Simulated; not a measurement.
# Al_Ca (−1) in a 54-atom cell of CaO (Fm-3m)

How does the lattice of CaO (Fm-3m) respond to Al_Ca at charge −1, and which states lie at the filling edge? The model is a cell of 54 host atoms with 1 Ca taken out and 1 Al put in.

Method: plane-wave PAW DFT, r2SCAN; relaxation and single points of a defect supercell at fixed charge in a uniform background.

## (1) The starting structure

The cell holds 54 atoms: 26 Ca, 27 O and 1 Al. Cell: a = 10.173 Å, b = 10.173 Å, c = 10.173 Å, α = 60.0°, β = 60.0°, γ = 60.0°. It derives from CaO (space group Fm-3m). Nearest the centre at fractional (0.667, 0.667, 0.333): Al51 at 0.00 Å, O28 at 2.40 Å, O44 at 2.40 Å, O32 at 2.40 Å, O34 at 2.40 Å, O46 at 2.40 Å, O50 at 2.40 Å, Ca21 at 3.39 Å. The cell carries charge −1.

As a file:

```xyz
54
Lattice="0.0000 7.1931 7.1931 7.1931 0.0000 7.1931 7.1931 7.1931 0.0000" Properties=species:S:1:pos:R:3 pbc="T T T"
Ca    0.0000    0.0000    0.0000
O     2.3977    2.3977    2.3977
Ca    2.3977    2.3977    0.0000
O     4.7954    4.7954    2.3977
Ca    4.7954    4.7954    0.0000
O     7.1931    7.1931    2.3977
Ca    2.3977    0.0000    2.3977
O     4.7954    2.3977    4.7954
Ca    4.7954    2.3977    2.3977
O     7.1931    4.7954    4.7954
Ca    7.1931    4.7954    2.3977
O     9.5908    7.1931    4.7954
Ca    4.7954    0.0000    4.7954
O     7.1931    2.3977    7.1931
Ca    7.1931    2.3977    4.7954
O     9.5908    4.7954    7.1931
Ca    9.5908    4.7954    4.7954
O    11.9885    7.1931    7.1931
Ca    0.0000    2.3977    2.3977
O     2.3977    4.7954    4.7954
Ca    2.3977    4.7954    2.3977
O     4.7954    7.1931    4.7954
Ca    4.7954    7.1931    2.3977
O     7.1931    9.5908    4.7954
Ca    2.3977    2.3977    4.7954
O     4.7954    4.7954    7.1931
Ca    4.7954    4.7954    4.7954
O     7.1931    7.1931    7.1931
Ca    7.1931    7.1931    4.7954
O     9.5908    9.5908    7.1931
Ca    4.7954    2.3977    7.1931
O     7.1931    4.7954    9.5908
Ca    7.1931    4.7954    7.1931
O     9.5908    7.1931    9.5908
Ca    9.5908    7.1931    7.1931
O    11.9885    9.5908    9.5908
Ca    0.0000    4.7954    4.7954
O     2.3977    7.1931    7.1931
Ca    2.3977    7.1931    4.7954
O     4.7954    9.5908    7.1931
Ca    4.7954    9.5908    4.7954
O     7.1931   11.9885    7.1931
Ca    2.3977    4.7954    7.1931
O     4.7954    7.1931    9.5908
Ca    4.7954    7.1931    7.1931
O     7.1931    9.5908    9.5908
Ca    7.1931    9.5908    7.1931
O     9.5908   11.9885    9.5908
Ca    4.7954    4.7954    9.5908
O     7.1931    7.1931   11.9885
Al    7.1931    7.1931    9.5908
O     9.5908    9.5908   11.9885
Ca    9.5908    9.5908    9.5908
O    11.9885   11.9885   11.9885
```

The host's dielectric constants go in as inputs: 3.85 for the electrons alone, 16.67 with the ions, computed on the host (DFPT, PBEsol, on the r2SCAN cell), and a cell off the functional's own equilibrium shifts the ionic part.

The cell's shortest repeat is 10.2 Å.

Spin is on, and the cell's moment is fixed at 2 μB.

## (2) Relaxation, r2SCAN

Random displacements of about 0.05 Å break the site symmetry at the start, so that the relaxation can reach a distorted minimum if there is one. Forces are taken at one point at (¼, ¼, ¼). The cell holds 1 electron more than the neutral one, with a uniform background that keeps it neutral on the whole. The moment is locked at 2 μB to get this spin state; other moments, where tried, are runs of their own.

qm1_M2.relax/input.yaml reads:

```yaml
crystal:
  lattice:
    - [0.0, 2.39769239, 2.39769239]
    - [2.39769239, 0.0, 2.39769239]
    - [2.39769239, 2.39769239, 0.0]
  atoms:
    - { symbol: Ca, position: [0.0, 0.0, 0.0] }
    - { symbol: O, position: [0.5, 0.5, 0.5] }
  supercell: [3, 3, 3]
  defects: [{ substitution: { at: 50, symbol: Al } }]
total_charge: -1
basis:
  ecutwfc: 500
  xc_grid: 2
hamiltonian:
  xc: r2scan
  pseudopotentials: { kind: paw, paw: { folder: soft_1 } }
kpoints:
  mp_grid: { grid: [1, 1, 1], shift: [0.25, 0.25, 0.25] }
magnetization:
  spin_polarized: true
  initial_magnetization: 2
  spin_locking: { lock_magnetization: hard }
scf:
  occupations: { method: fixed }
  max_iter: 80
output:
  forces: true
  charged_corrections: { epsilon: 3.85, static_epsilon: 16.67 }
relax:
  f_tol: 0.02
  max_steps: 80
  random_displacement: { amplitude: 0.05, seed: 615 }
checkpoint:
  write: "../qm1_M2.relax.run"
  compress: false
  write_wavefunctions: true
  write_every: 100000
```

On the command line:

```
$ dft run input.yaml --threads 4 --pin off --max-ram 7536MiB --backend cpu --events-out ev --progress --plain --runs-dir out
```

Numbers of over 12 decimals in the logs are rounded to 6 here.

Log:

```text
[... repeated set-up lines and file paths are left out, and long positions are rounded to six places ...]
Warning: This run holds its total moment fixed (magnetization.spin_locking.lock_magnetization: hard) and mixes its density by anderson or broyden (scf.mixing.algorithm, typed or taken by auto). [...]
Engine: dft, aarch64-unknown-linux-gnu
Pseudopotentials: kind: paw
Pseudopotential: Ca, paw, valence charge 10, recommended cutoff 500 eV (meta_gga), soft_1/Ca.paw
Pseudopotential: O, paw, valence charge 6, recommended cutoff 500 eV (meta_gga), soft_1/O.paw
Pseudopotential: Al, paw, valence charge 3, recommended cutoff 500 eV (meta_gga), soft_1/Al.paw
Functional definition: r2SCAN
  parameter k0 = 0.174
  parameter k1 = 0.065
  parameter a1 = 4.9479
  exchange = r2scan_x(k0 = k0, k1 = k1, a1 = a1)
  correlation = r2scan_c
Crystal: 54 atoms, lattice volume = 744.345 Å³
Basis set: ecut = 500 eV, 18883 PW (Γ), exchange–correlation on 150×150×150 points (8 copies of the dense FFT grid, shifted against one another)
Bands: 268, of which v1, the nominal top of the filled ones, is band 213 counted from 1 (212 counted from 0)
Symmetry: 1 space group operations
k-points: 1
Non-local potential: Ca, projectors of the file, l = 0: 3, l = 1: 2, l = 2: 2
Non-local potential: O, projectors of the file, l = 0: 2, l = 1: 2, l = 2: 1
Non-local potential: Al, projectors of the file, l = 0: 2, l = 1: 2, l = 2: 1
PAW form: soft (Blöchl's): semilocal exchange-correlation on the pseudo side does not see the compensation charge
PAW frozen core: Ca, regenerated for the run's functional (the file was generated under x = pbe(κ = 0.804, μ = 0.219515), c = pbe(β = 0.066725))
PAW frozen core: O, regenerated for the run's functional (the file was generated under x = pbe(κ = 0.804, μ = 0.219515), c = pbe(β = 0.066725))
PAW frozen core: Al, regenerated for the run's functional (the file was generated under x = pbe(κ = 0.804, μ = 0.219515), c = pbe(β = 0.066725))
PAW one-centre angular grid: Ca, 302 points (default); XC on 160 Gauss nodes
PAW one-centre angular grid: O, 302 points (default); XC on 160 Gauss nodes
PAW one-centre angular grid: Al, 302 points (default); XC on 160 Gauss nodes
Initial density: superposition of atomic densities (chi_scale 0.1, normalization cell, long waves kept (reshape's long-wave potential 0.21 eV rms))
Starting moments: Σ|m| = 2 μB on 54 of 54 sites
Initial wavefunctions: pseudopotential atomic-orbital guess
Functional: x = r2scan, c = r2scan; τ floored in thin density (d = 2e-4 eV/Å³)
SCF iter   1: F=—  HF=-63350.585079 eV  |F-HF|=—  |Δ(HF+E_count)|=         —  Δρ=4.70e-2 (↑4.70e-2 ↓4.54e-2)  dr2=7.02e1  dr2_τ=3.44e-1  dr2_m=3.27e-2  M=2.000 μB ∫|m|=2.003 μB  β_m=1.20  ethr=3.10e-3  ⟨swp⟩=11.0  Hψ=4020  notcnv=0  defer=104
preconditioner: auto → Resta (q_TF=auto, 2.486 Å⁻¹)  ε∞=3.1  [insulator: Δε(μ)=0.040 eV  Ē_g=18.107 eV  n_scr=180 (ndim 8)  ℏωp=26.3 eV  f_vac=0.000  ε∞_Penn≈3.1]
spin=Collinear: Resta preconditioning applied to the charge; magnetization (m = ρ↑ − ρ↓) channel mixes plain (no charge-response kernel on spin).
SCF iter   2: F=—  HF=-63341.439476 eV  |F-HF|=—  |Δ(HF+E_count)|=    9.15e0  Δρ=1.92e-2 (↑1.92e-2 ↓1.92e-2)  dr2=1.65e1  dr2_τ=2.29e-1  dr2_m=1.65e-3  M=2.000 μB ∫|m|=2.063 μB  β_m=1.20  ethr=3.10e-3  ⟨swp⟩=5.5  Hψ=1783  notcnv=0  defer=103  κ⁻¹=1.0e0(r=1)
SCF iter   3: F=—  HF=-63340.134677 eV  |F-HF|=—  |Δ(HF+E_count)|=    1.30e0  Δρ=1.17e-2 (↑1.17e-2 ↓1.17e-2)  dr2=4.28e0  dr2_τ=4.85e-2  dr2_m=7.16e-2  M=2.000 μB ∫|m|=2.130 μB  β_m=1.20  ethr=3.10e-3  ⟨swp⟩=3.5  Hψ=756  notcnv=0  defer=102  κ⁻¹=9.8e-2(r=2)
SCF iter   4: F=—  HF=-63341.191256 eV  |F-HF|=—  |Δ(HF+E_count)|=    1.06e0  Δρ=7.46e-3 (↑7.46e-3 ↓7.13e-3)  dr2=1.53e0  dr2_τ=1.78e-2  dr2_m=2.54e-2  M=2.000 μB ∫|m|=2.129 μB  β_m=1.20  ethr=1.00e-3  ⟨swp⟩=3.0  Hψ=769  notcnv=0  defer=102  κ⁻¹=1.9e-2(r=3)
SCF iter   5: F=—  HF=-63341.687763 eV  |F-HF|=—  |Δ(HF+E_count)|=   4.97e-1  Δρ=3.68e-3 (↑3.48e-3 ↓3.68e-3)  dr2=2.63e-1  dr2_τ=4.87e-3  dr2_m=4.59e-3  M=2.000 μB ∫|m|=2.139 μB  β_m=1.20  ethr=3.60e-4  ⟨swp⟩=3.5  Hψ=1045  notcnv=0  defer=104  κ⁻¹=5.4e-3(r=4)
SCF iter   6: F=—  HF=-63341.793573 eV  |F-HF|=—  |Δ(HF+E_count)|=   1.06e-1  Δρ=1.86e-3 (↑1.83e-3 ↓1.86e-3)  dr2=6.67e-2  dr2_τ=1.49e-3  dr2_m=2.56e-4  M=2.000 μB ∫|m|=2.147 μB  β_m=1.20  ethr=6.18e-5  ⟨swp⟩=3.5  Hψ=678  notcnv=0  defer=106  κ⁻¹=1.2e-3(r=5)
SCF iter   7: F=—  HF=-63341.809510 eV  |F-HF|=—  |Δ(HF+E_count)|=   1.59e-2  Δρ=8.04e-4 (↑8.04e-4 ↓7.14e-4)  dr2=1.22e-2  dr2_τ=2.53e-4  dr2_m=3.54e-4  M=2.000 μB ∫|m|=2.147 μB  β_m=1.20  ethr=1.57e-5  ⟨swp⟩=3.5  Hψ=610  notcnv=0  defer=106  κ⁻¹=1.7e-4(r=6)
SCF iter   8: F=—  HF=-63341.813924 eV  |F-HF|=—  |Δ(HF+E_count)|=   4.41e-3  Δρ=2.69e-4 (↑2.61e-4 ↓2.69e-4)  dr2=1.42e-3  dr2_τ=4.33e-5  dr2_m=1.18e-5  M=2.000 μB ∫|m|=2.142 μB  β_m=1.20  ethr=2.87e-6  ⟨swp⟩=3.0  Hψ=654  notcnv=0  defer=106  κ⁻¹=5.1e-5(r=7)
SCF iter   9: F=—  HF=-63341.816566 eV  |F-HF|=—  |Δ(HF+E_count)|=   2.64e-3  Δρ=1.40e-4 (↑1.37e-4 ↓1.40e-4)  dr2=2.79e-4  dr2_τ=1.27e-5  dr2_m=1.71e-6  M=2.000 μB ∫|m|=2.140 μB  β_m=1.20  ethr=3.33e-7  ⟨swp⟩=2.5  Hψ=862  notcnv=0  defer=106  κ⁻¹=2.7e-6(r=8)
SCF iter  10: F=—  HF=-63341.816831 eV  |F-HF|=—  |Δ(HF+E_count)|=   2.65e-4  Δρ=7.26e-5 (↑7.26e-5 ↓7.20e-5)  dr2=6.22e-5  dr2_τ=3.33e-6  dr2_m=4.39e-7  M=2.000 μB ∫|m|=2.139 μB  β_m=1.20  ethr=6.55e-8  ⟨swp⟩=2.5  Hψ=614  notcnv=0  defer=106  κ⁻¹=4.8e-6(r=8)
SCF iter  11: F=—  HF=-63341.816905 eV  |F-HF|=—  |Δ(HF+E_count)|=   7.35e-5  Δρ=1.81e-5 (↑1.81e-5 ↓1.51e-5)  dr2=4.74e-6  dr2_τ=1.19e-7  dr2_m=2.10e-7  M=2.000 μB ∫|m|=2.139 μB  β_m=1.20  ethr=2.35e-9  ⟨swp⟩=3.5  Hψ=1494  notcnv=0  κ⁻¹=2.7e-6(r=8)
SCF iter  12: F=-63341.816907 eV  HF=-63341.816906 eV  |F-HF|=5.14e-7  |Δ(HF+E_count)|=   1.78e-6  Δρ=8.33e-6 (↑8.17e-6 ↓8.33e-6)  dr2=1.32e-6  dr2_τ=2.19e-8  dr2_m=1.76e-8  M=2.000 μB ∫|m|=2.139 μB  ethr=1.11e-9  ⟨swp⟩=4.0  Hψ=1128  notcnv=0
SCF 1 converged in 12 iterations: F = -63341.816907 eV  dr2 = 1.32e-6
  greatest PAW one-centre occupation: 0.995 electrons in one spin orbital (limit 2), on the Ca atom at site 10 (counted from 0), in its partial waves of l = 0
relax step   1: F+E_penalty+E_count = -63341.81690694 eV  Δ(F+E_penalty+E_count) = +0.000e0 eV  max|allowed force component| = 6.611e-1 eV/Å  Δτ_max = 0.0000 Å  (12 SCF iters, dr2 threshold 1.00e-5 eV, accepted)
[... the SCF cycles and remarks between the steps are left out from here to the last step ...]
[...]
SCF iter   2: F=—  HF=-63343.364035 eV  |F-HF|=—  |Δ(HF+E_count)|=   8.05e-4  Δρ=8.64e-5 (↑8.64e-5 ↓8.12e-5)  dr2=2.04e-4  dr2_τ=3.39e-6  dr2_m=5.77e-7  M=2.000 μB ∫|m|=2.124 μB  β_m=1.20  ethr=1.20e-7  ⟨swp⟩=2.0  Hψ=998  notcnv=0  defer=105  κ⁻¹=1.0e0(r=1)
SCF iter   3: F=—  HF=-63343.363999 eV  |F-HF|=—  |Δ(HF+E_count)|=   3.66e-5  Δρ=5.04e-5 (↑5.04e-5 ↓4.97e-5)  dr2=7.19e-5  dr2_τ=9.47e-7  dr2_m=2.38e-8  M=2.000 μB ∫|m|=2.124 μB  β_m=1.20  ethr=4.79e-8  ⟨swp⟩=2.5  Hψ=816  notcnv=0  defer=94  κ⁻¹=3.3e-2(r=2)
SCF iter   4: F=—  HF=-63343.365451 eV  |F-HF|=—  |Δ(HF+E_count)|=   1.45e-3  Δρ=2.20e-5 (↑1.89e-5 ↓2.20e-5)  dr2=1.11e-5  dr2_τ=1.92e-7  dr2_m=6.30e-8  M=2.000 μB ∫|m|=2.124 μB  β_m=1.20  ethr=1.69e-8  ⟨swp⟩=2.0  Hψ=810  notcnv=0  defer=94  κ⁻¹=2.9e-3(r=3)
SCF iter   5: F=—  HF=-63343.365453 eV  |F-HF|=—  |Δ(HF+E_count)|=   1.65e-6  Δρ=8.08e-6 (↑7.99e-6 ↓8.08e-6)  dr2=1.77e-6  dr2_τ=3.10e-8  dr2_m=5.22e-9  M=2.000 μB ∫|m|=2.124 μB  β_m=1.20  ethr=2.60e-9  ⟨swp⟩=2.5  Hψ=776  notcnv=0  defer=94  κ⁻¹=3.6e-4(r=4)
SCF iter   6: F=—  HF=-63343.365453 eV  |F-HF|=—  |Δ(HF+E_count)|=   3.44e-8  Δρ=2.90e-6 (↑2.82e-6 ↓2.90e-6)  dr2=2.45e-7  dr2_τ=3.78e-9  dr2_m=5.36e-9  M=2.000 μB ∫|m|=2.124 μB  β_m=1.20  ethr=4.15e-10  ⟨swp⟩=2.0  Hψ=769  notcnv=0  defer=94  κ⁻¹=7.7e-5(r=5)
SCF iter   7: F=—  HF=-63343.365453 eV  |F-HF|=—  |Δ(HF+E_count)|=   6.30e-8  Δρ=1.73e-6 (↑1.71e-6 ↓1.73e-6)  dr2=5.45e-8  dr2_τ=1.23e-9  dr2_m=1.80e-9  M=2.000 μB ∫|m|=2.124 μB  β_m=1.20  ethr=2.35e-11  ⟨swp⟩=3.0  Hψ=1396  notcnv=0  κ⁻¹=2.6e-5(r=6)
SCF iter   8: F=-63343.365453 eV  HF=-63343.365453 eV  |F-HF|=5.36e-9  |Δ(HF+E_count)|=   2.51e-8  Δρ=1.09e-6 (↑1.09e-6 ↓1.09e-6)  dr2=1.50e-8  dr2_τ=5.40e-10  dr2_m=1.88e-10  M=2.000 μB ∫|m|=2.124 μB  ethr=1.28e-11  ⟨swp⟩=3.0  Hψ=1337  notcnv=0
SCF 13 converged in 8 iterations: F = -63343.365453 eV  dr2 = 1.50e-8
relax step  13: F+E_penalty+E_count = -63343.36545311 eV  Δ(F+E_penalty+E_count) = -3.165e-4 eV  max|allowed force component| = 1.376e-2 eV/Å  Δτ_max = 0.0026 Å  (8 SCF iters, accepted)
NSCF: frozen V_eff on 1 k-points
the band table was solved once a step of the walk had ended and its energy, with any forces and stress, was formed, with the checks that follow a solve (2423 applications of the Hamiltonian). They found nothing against the state; [...]
iter 1 solved again at ethr=3.54e-12 eV; its pass at ethr=3.10e-3 eV (dr2=1.51e-8 eV) is discarded
SCF iter   1: F=—  HF=-63343.365453 eV  |F-HF|=—  |Δ(HF+E_count)|=         —  Δρ=1.09e-6 (↑1.09e-6 ↓1.09e-6)  dr2=1.50e-8  dr2_τ=5.40e-10  dr2_m=1.89e-10  M=2.000 μB ∫|m|=2.124 μB  β_m=1.20  ethr=3.54e-12  ⟨swp⟩=2.5  Hψ=1911  notcnv=0
SCF iter   2: F=-63343.365453 eV  HF=-63343.365453 eV  |F-HF|=4.12e-9  |Δ(HF+E_count)|=   3.09e-9  Δρ=8.20e-7 (↑8.20e-7 ↓7.86e-7)  dr2=9.23e-9  dr2_τ=3.07e-10  dr2_m=3.30e-11  M=2.000 μB ∫|m|=2.124 μB  ethr=3.53e-12  ⟨swp⟩=2.0  Hψ=970  notcnv=0
SCF 14 converged in 2 iterations: F = -63343.365453 eV  dr2 = 9.23e-9
NSCF: frozen V_eff on 1 k-points
the band table was solved once a step of the walk had ended and its energy, with any forces and stress, was formed, with the checks that follow a solve (1726 applications of the Hamiltonian). They found nothing against the state; [...]
SCF converged after 2 iterations
Stability not checked: this state was not tested for a lower state beside it, because the mixer in use, unlike msr1, does not test its closes by its own steps (another_mixer; see scf.mixing.algorithm and scf.lower_state_search)
Magnetization: 2.0000 μB (214.0000 up, 212.0000 down)
Absolute magnetization: 2.1291 μB (∫|ρ↑−ρ↓|, with the PAW one-centre terms)
Spin contamination: 0.0048 ħ² per cell (⟨S²⟩ above its minimum at these occupations)
Per-site moments (μB) at R_I (Å): [(0.014757, 0.917462), (-0.000433793, 0.956317), (0.016821, 0.983486), [... 51 left out ...]
Free energy (F): -63343.365453 eV
Harris-Foulkes:  -63343.365453 eV  (|F-HF|=4.12e-9)
Internal energy: -63343.365453 eV  (E = F + TS)
E sigma→0 (E₀):  -63343.365453 eV
Fermi energy:    11.958382 (↑ 11.958382, ↓ 7.233517) eV
--- Per-component energies (eV) ---
  E_band       = -2972.285288
  E_kinetic    = 11311.718128
  E_local      = -23990.698593  (includes V_loc(G=0)·N_el)
  E_nonlocal   = 3737.525247
  E_hartree    = 8046.255576
  E_xc         = -5320.588860
  E_vxc        = -7559.534781  (∫ρ·V_xc dr)
  E_paw        = -27572.278189  (= ΣΔE_a)
  E_vpaw       = -3027.962470  (= ΣTr[D̂ρ^β])
  E_aug_tail   = 0.007223  (compensation charges beyond the density's cutoff)
  E_vtau       = 464.148897  (kinetic-family band-sum trace: ∫τ·v_τ [+ j·A + Jᵃ·Aᵃ] dr)
  E_ewald      = -29548.646163
  E_core_change = -6.659822  (= ΣΔE_core)
  E_smearing   = -0.000000  (= −TS)
  E_closure    = 0.000000  (closes the sum)
  E_deformation_potential = -19.070967  (in the stress; not in F)
  Σ components = -63343.365453   (vs F -63343.365453, Δ=0.00e0)
--- Forces (eV/Å), atoms counted from 1 ---
  atom   1  Ca     0.00273755     0.00065743    -0.00389540
  atom   2  O      0.00065083     0.00299211    -0.00353466
  [... 25 atoms left out ...]
  atom  28  O      0.00111154     0.00143649     0.00578848
  [... 3 atoms left out ...]
  atom  32  O      0.00023378    -0.00079026    -0.00092831
  atom  33  Ca    -0.00306039     0.00751356    -0.00819945
  atom  34  O      0.00472847    -0.00269361     0.00107901
  atom  35  Ca     0.00315900     0.00246006    -0.00272850
  [... 8 atoms left out ...]
  atom  44  O      0.00151750    -0.00634612     0.00199559
  atom  45  Ca    -0.00490286    -0.00025177     0.00257820
  atom  46  O      0.00431788    -0.00132826    -0.00318585
  [... 3 atoms left out ...]
  atom  50  O     -0.00373232     0.00252491    -0.00107035
  atom  51  Al    -0.00520861     0.00183707    -0.00051246
  [... 3 atoms left out ...]
  max |Σ_I F_I| component: 1.49e-2 eV/Å
--- Charged-cell corrections in eV (Makov–Payne, q = -1.000 e, ε = 16.670) ---
  F (periodic)     = -63343.365453  (uncorrected; the corrections below are reported, never added to it)
  E_corr1          = +0.137647  (monopole, q²α_M/2εL)
  F Makov-Payne    = -63343.227806  (F + E_corr1; no measured alignment; for a localised charge, not one spread in a band: unchecked)
  no potential alignment in this run, which stands beside a crystal: run the host's input off dft write-host-input, and read the two finished runs by dft place-levels (neither reads a slab, a wire or a sheet, whose cell leaves a vacuum)
--- Band table (eV) ---
  k-point 0 ↑: bands = ["-31.9352", "-31.9080", "-31.8983", "-31.7308", [... 260 left out ...] "15.6527", "15.6973", "15.7187", "15.7347"]
  k-point 0 ↓: bands = ["-31.9065", "-31.8797", "-31.8717", "-31.7098", [... 260 left out ...] "15.6975", "15.7477", "15.7569", "15.7787"]
--- Relaxed structure (13 steps of the walk, 12 accepted, 0 SCFs on fresh bases) ---
  F+E_penalty+E_count = -63343.36545311 eV   max|allowed force component| = 1.376e-2 eV/Å
  atoms:
    - { symbol: Ca, position: [0.005286, 0.002903, -0.004555] }
    - { symbol: O, position: [0.169607, 0.163138, 0.166102] }
    [... 25 atoms left out ...]
    - { symbol: O, position: [0.507378, 0.526802, 0.482929] }
    [... 3 atoms left out ...]
    - { symbol: O, position: [0.507450, 0.816531, 0.193279] }
    - { symbol: Ca, position: [0.322477, 0.668069, 0.334125] }
    - { symbol: O, position: [0.506069, 0.816376, 0.482886] }
    - { symbol: Ca, position: [0.322999, 0.668262, 0.674157] }
    [... 8 atoms left out ...]
    - { symbol: O, position: [0.845738, 0.484426, 0.151087] }
    - { symbol: Ca, position: [0.670977, 0.336898, 0.326680] }
    - { symbol: O, position: [0.846576, 0.483968, 0.518826] }
    [... 3 atoms left out ...]
    - { symbol: O, position: [0.846409, 0.852634, 0.150336] }
    - { symbol: Al, position: [0.602102, 0.688149, 0.354600] }
    [... 3 atoms left out ...]
```

It took 7.9 min on 4 threads of Arm Neoverse V1, shared host; peak memory 3.2 GiB; 31 min of CPU time.

Step by step:

| step | energy less that of the first step (eV) | largest force component (eV/Å) |
| --- | --- | --- |
| 1 | 0.0000 | 0.6611 |
| 2 | 0.0011 | 0.9048 |
| 3 | -0.6034 | 0.6061 |
| 4 | -0.8323 | 0.7056 |
| 5 | -1.1524 | 0.6699 |
| 6 | -1.2724 | 1.4699 |
| 7 | -1.5236 | 0.2370 |
| 8 | -1.5396 | 0.1034 |
| 9 | -1.5453 | 0.0328 |
| 10 | -1.5457 | 0.0567 |
| 11 | -1.5477 | 0.0247 |
| 12 | -1.5482 | 0.0210 |
| 13 | -1.5485 | 0.0138 |

Relaxation step 2 was tried and not accepted.

The atoms that moved most (Å, from the sites as typed, ahead of the random displacement, the mean shift of all atoms taken out):

```
atom      dx      dy      dz  length
Al51   0.306  -0.308  -0.309   0.533
 O34  -0.247  -0.076  -0.077   0.269
 O32   0.069   0.248  -0.066   0.266
 O28   0.069  -0.067   0.247   0.265
 O50   0.020  -0.020   0.234   0.236
 O46   0.019   0.234  -0.019   0.235
 O44  -0.226  -0.020  -0.022   0.227
Ca13   0.076  -0.006  -0.080   0.111
```

The largest force component ends at 0.0138 eV/Å, within the tolerance of 0.02 eV/Å. The energy fell by 1.55 eV, counted from the randomly displaced start.

Neighbours of Al51 at the end:

```
atom  distance (Å)
 O32         1.872
 O28         1.873
 O34         1.874
 O44         2.957
 O46         2.968
 O50         2.968
Ca21         3.058
Ca35         3.059
Ca33         3.065
```

[end of part 1 of 2]

[Logs are printed without paths, hosts, clocks, repeated set-up lines and the standing remarks that a program may print on its own settings, such as how far it seeks lower states.]

[Hosts, paths, dates, database ids (printed as entryN), source tags and the programs' standing remarks are cut or masked in the printed files.]

[A defect's name tells the site on which it was built; relaxed atoms can leave that site.]

[For some hosts the program warned that the k-mesh of the response run may be too coarse for force constants and the static dielectric constant; such warnings are not shown here.]
